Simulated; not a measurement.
# The substitutional impurity Sr_B in BP (F-43m) at charge +1, part 2 of 2

How does the lattice of BP (F-43m) respond to Sr_B at charge +1, and which states lie at the filling edge? The model is a cell of 54 host atoms with 1 B taken out and 1 Sr put in.

Plane-wave PAW DFT, r2SCAN; relaxation and single points of a defect supercell at fixed charge in a uniform background.

So far: Set-up; Relaxation, r2SCAN.

**3. Levels and charges at this geometry**

Level of this step: plane-wave PAW DFT, r2SCAN; single point of a charged defect supercell on the structure relaxed with r2SCAN; PAW set soft_1.

This run also reports how far each state near the gap is spread, and the spin density at the nuclei.

qp1_M2.point/input.yaml reads:

```yaml
crystal:
  checkpoint: "../qp1_M2.relax.run"
  host: checkpoint
total_charge: 1
basis:
  ecutwfc: 500
  xc_grid: 2
hamiltonian:
  xc: r2scan
  pseudopotentials: { kind: paw, paw: { folder: soft_1 } }
kpoints:
  mp_grid: { grid: [2, 2, 2], shift: [0.5, 0.5, 0.5] }
magnetization:
  spin_polarized: true
  initial_magnetization: 2
  spin_locking: { lock_magnetization: hard }
scf:
  occupations: { method: fixed }
  max_iter: 100
output:
  forces: true
  eigenvalues: true
  charged_corrections:
    epsilon: 9.31
    static_epsilon: 9.42
    defect_position: [0.666667, 0.333333, 0.666667]
  eigenstates: { localisation: true }
  populations: true
  efg: {}
checkpoint:
  read: "../qp1_M2.relax.run"
  write: "../qp1_M2.point.run"
  compress: false
  write_wavefunctions: false
  write_every: 100000
```

Started as:

```
$ dft run input.yaml --threads 4 --pin off --max-ram 7536MiB --backend cpu --events-out ev --progress --plain --runs-dir out
```

Numbers of over 12 decimals in the logs are rounded to 6 here.

Log:

```text
[...]
Warning: the atoms were moved onto the symmetric positions of the space group found under crystal.symmetry.tolerance 1.0e-5 (fractional; [...]
[...]
Warning: checkpoint.read: the run can stay near the saved state's solution: 38 site(s) moved relative to the saved geometry (max |Δs| = 4.909e-6 fractional); [...]
crystal.checkpoint: the structure is that of <dir>, a `relax` run, at its step 17: its result, under r2scan at a charge of 1 e; 54 atoms read, 0 with a starting moment; crystal.structure_sha256 for this input is
Sr: output.efg is read without spin–orbit coupling, which moves field gradients at and beside such atoms by some per cent and up to a factor of two; PAW files take it under magnetization.noncollinear and magnetization.spin_orbit
[...]
Crystal: 54 atoms, lattice volume = 630.129 Å³
Basis set: ecut = 500 eV, 16049 PW (Γ), exchange–correlation on 144×144×144 points (8 copies of the dense FFT grid, shifted against one another)
Bands: 166, of which v1, the nominal top of the filled ones, is band 111 counted from 1 (110 counted from 0)
Symmetry: 2 space group operations
[...]
k-points: 3 of 8 (time reversal used)
[...]
Starting moments: Σ|m| = 2 μB on 54 of 54 sites; this step starts from the density that it was given
[...]
SCF iter   1: F=—  HF=-28151.451040 eV  |F-HF|=—  |Δ(HF+E_count)|=         —  Δρ=2.02e-6 (↑2.02e-6 ↓1.82e-6)  dr2=1.18e-7  dr2_τ=1.97e-8  dr2_m=3.66e-9  M=2.000 μB ∫|m|=2.164 μB  β_m=1.20  ethr=1.20e-6  ⟨swp⟩=5.0  Hψ=6904  notcnv=0  defer=312
eigensolver tolerance schedule: the retry pair's looser diagonalisation over-reported the residual by 22678.73 of it (diagonalisation noise at an unbounded share of the residual, at the tolerance the schedule requests for it); [...]
[...]
SCF iter   2: F=—  HF=-28151.450800 eV  |F-HF|=—  |Δ(HF+E_count)|=   2.40e-4  Δρ=9.05e-7 (↑9.05e-7 ↓7.43e-7)  dr2=1.82e-8  dr2_τ=2.54e-9  dr2_m=1.45e-9  M=2.000 μB ∫|m|=2.164 μB  β_m=1.20  ethr=4.50e-11  ⟨swp⟩=17.8  Hψ=9703  notcnv=0  κ⁻¹=1.0e0(r=1)
SCF iter   3: F=-28151.450800 eV  HF=-28151.450800 eV  |F-HF|=4.87e-9  |Δ(HF+E_count)|=   3.79e-9  Δρ=5.62e-7 (↑5.62e-7 ↓5.22e-7)  dr2=9.78e-9  dr2_τ=1.88e-10  dr2_m=1.73e-10  M=2.000 μB ∫|m|=2.164 μB  ethr=8.22e-12  ⟨swp⟩=3.0  Hψ=2352  notcnv=0
SCF 1 converged in 3 iterations: F = -28151.450800 eV  dr2 = 9.78e-9
[...]
this state was not tested for a lower state beside it, because the mixer in use, unlike msr1, does not test its closes by its own steps (another_mixer; see scf.mixing.algorithm and scf.lower_state_search)
SCF converged after 3 iterations
Magnetization: 2.0000 μB (112.0000 up, 110.0000 down)
Absolute magnetization: 2.1675 μB (∫|ρ↑−ρ↓|, with the PAW one-centre terms)
[...]
Per-site moments (μB) at R_I (Å): [(0.00075771, 0.806213), (0.026434, 0.810861), (0.00151313, 0.808097), [... 51 left out ...]
Free energy (F): -28151.450800 eV
[...]
Internal energy: -28151.450800 eV  (E = F + TS)
E sigma→0 (E₀):  -28151.450800 eV
Fermi energy:    10.184055 (↑ 10.196790, ↓ 9.723117) eV
[...]
--- Forces (eV/Å), atoms counted from 1 ---
  atom   1  B     -0.00074412     0.00189211    -0.00074412
  atom   2  P     -0.00106290    -0.00022162    -0.00106290
  [... 19 atoms left out ...]
  atom  22  P     -0.00099509     0.00032292    -0.00099509
  [... 1 atom left out ...]
  atom  24  P     -0.00147867    -0.00266943    -0.00051501
  atom  25  B     -0.00250082    -0.00308901    -0.00207645
  [... 2 atoms left out ...]
  atom  28  P     -0.00152450    -0.00146052    -0.00152450
  atom  29  B      0.00165118    -0.00237518    -0.00115261
  [... 7 atoms left out ...]
  atom  37  B     -0.00152477    -0.00161531    -0.00013554
  [... 2 atoms left out ...]
  atom  40  P     -0.00051501    -0.00266943    -0.00147867
  atom  41  B      0.00000968     0.00358808     0.00000968
  [... 3 atoms left out ...]
  atom  45  B     -0.00115261    -0.00237518     0.00165118
  [... 1 atom left out ...]
  atom  47  Sr    -0.00197257     0.00171819    -0.00197257
  [... 7 atoms left out ...]
  max |Σ_I F_I| component: 3.16e-3 eV/Å
--- PAW observables at the nuclei: V_zz in 10²¹ V/m², potentials from the cell's mean, atoms counted from 1 ---
  [... 42 lines on atoms farther from the defect left out ...]
  atom  22  P  V_zz =    -8.327641   η = 0.0001   by run symmetry: allowed
            electrostatic potential = -1497.125661 V   contact ρ = 16084.351192 e/Å³   contact ρ_s (e/Å³): all electrons -0.012000, valence -0.015229
  [... 2 lines on atoms farther from the defect left out ...]
  atom  24  P  V_zz =    -3.036358   η = 0.5453   by run symmetry: allowed
[...]
atom  25  B  V_zz =    -0.282219   η = 0.5034   by run symmetry: allowed
[...]
atom  28  P  V_zz =    -3.038551   η = 0.5450   by run symmetry: allowed
[...]
atom  29  B  V_zz =    +0.180918   η = 0.9982   by run symmetry: allowed
[...]
atom  37  B  V_zz =    -0.282705   η = 0.5022   by run symmetry: allowed
[...]
atom  40  P  V_zz =    -3.036358   η = 0.5453   by run symmetry: allowed
[...]
atom  41  B  V_zz =    +0.181217   η = 0.9963   by run symmetry: allowed
[...]
atom  45  B  V_zz =    +0.180918   η = 0.9982   by run symmetry: allowed
[...]
atom  47  Sr V_zz =    -5.125640   η = 0.0008   by run symmetry: allowed
[...]
--- Charged-cell corrections in eV (Makov–Payne, q = +1.000 e, ε = 9.310 of the electrons, 9.420 with the ions) ---
[...]
E_corr1          = +0.260537  (monopole, q²α_M/2εL)
  F Makov-Payne    = n/a  (the rows are of the electrons' constant alone; dft place-levels tells what screens the charge)
[...]
--- Band table (eV; the first three rows and the last of 6) ---
[...]
[... further k-points left out ...]
--- Löwdin populations: 54 sites ---
  site symbol       q [e]    m [muB]
     0      B      3.6339     0.0025
     1      P      4.2355     0.0089
  [... 19 atoms left out ...]
    21      P      4.8142     0.0280
  [... 1 atom left out ...]
    23      P      4.5934     0.3399
    24      B      3.6633     0.0833
  [... 2 atoms left out ...]
    27      P      4.5933     0.3397
    28      B      3.6465     0.0352
  [... 7 atoms left out ...]
    36      B      3.6633     0.0833
  [... 2 atoms left out ...]
    39      P      4.5934     0.3399
    40      B      3.6465     0.0351
  [... 3 atoms left out ...]
    44      B      3.6465     0.0352
  [... 1 atom left out ...]
    46     Sr      8.1888     0.0178
  [... 7 atoms left out ...]
  spilling = 0.009986 (of n_electrons = 222.000000)
```

It took 67 s on 4 threads of Arm Neoverse V2, shared host; peak memory 3 GiB; 4.4 min of CPU time.

Reading the cycles: dr2 is the Hartree energy of the density residual (eV), the measure of convergence; HF is the Harris–Foulkes estimate of the energy, which meets the free energy F at convergence.

States next to the filling edge at the first k-point, on the run's own zero (eigenstates.tsv). The participation number counts the atoms that a state is spread over, of 54; bands count from 0.

| spin | band | energy (eV) | occupation | participation | largest share on | share |
| --- | --- | --- | --- | --- | --- | --- |
| down | 104 | 8.296 | 1.00 | 46.8 | P22 | 0.03 |
| down | 105 | 8.359 | 1.00 | 42.9 | P22 | 0.05 |
| down | 106 | 8.467 | 1.00 | 29.5 | B5 | 0.05 |
| down | 107 | 9.053 | 1.00 | 41.6 | B3 | 0.04 |
| down | 108 | 9.053 | 1.00 | 41.6 | B33 | 0.04 |
| down | 109 | 9.486 | 1.00 | 11.1 | P22 | 0.25 |
| down | 110 | 10.287 | 0.00 | 20.7 | P28 | 0.15 |
| down | 111 | 10.287 | 0.00 | 20.7 | P24 | 0.11 |
| down | 112 | 11.455 | 0.00 | 44.9 | P24 | 0.04 |
| down | 113 | 11.455 | 0.00 | 44.9 | P28 | 0.04 |
| down | 114 | 11.672 | 0.00 | 48.8 | P8 | 0.03 |
| up | 106 | 8.319 | 1.00 | 33.4 | B5 | 0.05 |
| up | 107 | 8.946 | 1.00 | 40.4 | P24 | 0.05 |
| up | 108 | 8.946 | 1.00 | 40.4 | P28 | 0.06 |
| up | 109 | 9.317 | 1.00 | 8.9 | P22 | 0.30 |
| up | 110 | 9.771 | 1.00 | 25.4 | P28 | 0.13 |
| up | 111 | 9.771 | 1.00 | 25.4 | P24 | 0.10 |
| up | 112 | 11.413 | 0.00 | 44.1 | P54 | 0.04 |
| up | 113 | 11.413 | 0.00 | 44.1 | P28 | 0.05 |
| up | 114 | 11.628 | 0.00 | 49.2 | P8 | 0.03 |
| up | 115 | 11.789 | 0.00 | 43.6 | P42 | 0.04 |
| up | 116 | 11.789 | 0.00 | 43.6 | B53 | 0.04 |

Under r2SCAN at the first k-point of a 2×2×2 shifted mesh, the highest filled state is spin up, spread over 25 of 54 atoms, and the lowest empty one, 0.52 eV above it, is spin down, spread over 21 of 54 atoms.

Löwdin populations of the atoms near the centre, and their excess over far atoms of the same element, which can also hold differences between inequivalent host sites (the log counts sites from 0):

| atom | distance from the centre (Å) | electrons | excess |
| --- | --- | --- | --- |
| Sr47 | 0.66 | 8.189 | - |
| P22 | 2.05 | 4.814 | 0.558 |
| P24 | 2.69 | 4.593 | 0.337 |
| P40 | 2.69 | 4.593 | 0.337 |
| P28 | 2.70 | 4.593 | 0.337 |
| B41 | 3.20 | 3.646 | 0.017 |
| B29 | 3.20 | 3.647 | 0.017 |
| B45 | 3.21 | 3.647 | 0.017 |

The largest moments in the atoms' spheres: P40 0.11, P24 0.11, P28 0.11, B35 0.04, B51 0.04, B5 0.04 μB.

Isotropic hyperfine couplings from the contact spin densities (Fermi contact term with core polarisation, no dipolar part), the largest:

| atom | isotope | distance from the centre (Å) | contact spin density (e/Å³) | A (MHz) |
| --- | --- | --- | --- | --- |
| P28 | 31P | 2.70 | 1.84 | 246.8 |
| P24 | 31P | 2.69 | 1.84 | 246.4 |
| P40 | 31P | 2.69 | 1.84 | 246.4 |
| P2 | 31P | 4.94 | 0.489 | 65.6 |
| P16 | 31P | 4.94 | 0.489 | 65.6 |
| P32 | 31P | 4.93 | 0.489 | 65.6 |
| P34 | 31P | 4.90 | 0.231 | 31.0 |
| P4 | 31P | 4.90 | 0.231 | 31.0 |
| P20 | 31P | 4.90 | 0.231 | 31.0 |
| B5 | 11B | 3.24 | 0.201 | 21.4 |

From the caveats of place-levels on the r2SCAN run of this state at a 2×2×2 shifted mesh, each cut to its opening words:

- charge +1 (2 μB): it parts from the run at its places by a charge that spreads by about 2.2 Å along one vector (1.4 Å or more is wide), by its potential at epsilon 9.31, taken [...]
- charge +1 (2 μB): its alignment with the host at atomic sites is doubtful: the mean over the far sites moves by -0.1002 eV from their farther parts to their nearer, more than [...]
- charge +1 (2 μB): the far atoms show a dipole or second moment of the defect's charge, for which the correction takes or leaves out 0.331 eV: further moments aren't read, and [...]
- charge +1 (2 μB): its moments are held at its close (magnetization.spin_locking), by a field of 0.013 eV a Bohr magneton, and its energy and levels are of the state that this [...]
- charge +1 (2 μB): flagged: stability check not made

**4. Results**

```json
{
 "charge": "+1",
 "total moment": "2.00 μB, locked in the input",
 "energy over the lowest state of this charge, uncorrected": "0.19 eV",
 "energy gained in the first finished relaxation of this state as set up": "17.70 eV, from the randomly displaced start",
 "largest displacement from the ideal sites": "0.73 Å",
 "neighbours of Sr47": "P 2.57, P 2.57, P 2.57, P 2.70, B 2.76, B 2.76, B 2.76 Å",
 "correction by place-levels, image charge and alignment (r2SCAN)": "0.57 eV",
 "move of Sr47 off its site": "0.66 Å",
 "highest filled state at the first k-point": "spin up, spread over 25 of 54 atoms",
 "lowest empty state at the first k-point": "0.52 eV above it, spin down, spread over 21 of 54 atoms",
 "largest contact hyperfine coupling": "247 MHz (31P, P28)"
}
```

At charge +1 the cell relaxes by 17.70 eV from its start (a figure that depends in part on that start) in its first finished relaxation; after the last one (r2SCAN) atoms stand up to 0.73 Å from the ideal sites; at the first k-point the highest filled state is spread over 25 of 54 atoms and the lowest empty one lies 0.52 eV above it. place-levels (r2SCAN) holds charge +1 at 0 μB (lowest) and 2 μB (0.21 eV over the lowest), and puts (+1/0) at 0.47 eV above the valence top, with a gap of 1.41 eV. Another run of this charge, with another spin or start, lies 0.19 eV lower under r2SCAN at a 2×2×2 shifted mesh, a margin that sampling or further relaxation can turn. The energy fell by 17.704 eV from the randomly displaced start; against the sites as typed, P28 ends farthest off, by 0.73 Å, once the mean shift is taken out. Sr47 ends 0.66 Å from where it was put, so the defect's name tells the start alone. What this leaves open: r2SCAN makes the gap too small and tends to spread out bound carriers.

[Logs are printed without paths, hosts, clocks, repeated set-up lines and the standing remarks that a program may print on its own settings, such as how far it seeks lower states.]

[Hosts, paths, dates, database ids (printed as entryN), source tags and the programs' standing remarks are cut or masked in the printed files.]

[A defect's name tells the site on which it was built; relaxed atoms can leave that site.]

[For some hosts the program warned that the k-mesh of the response run may be too coarse for force constants and the static dielectric constant; such warnings are not shown here.]
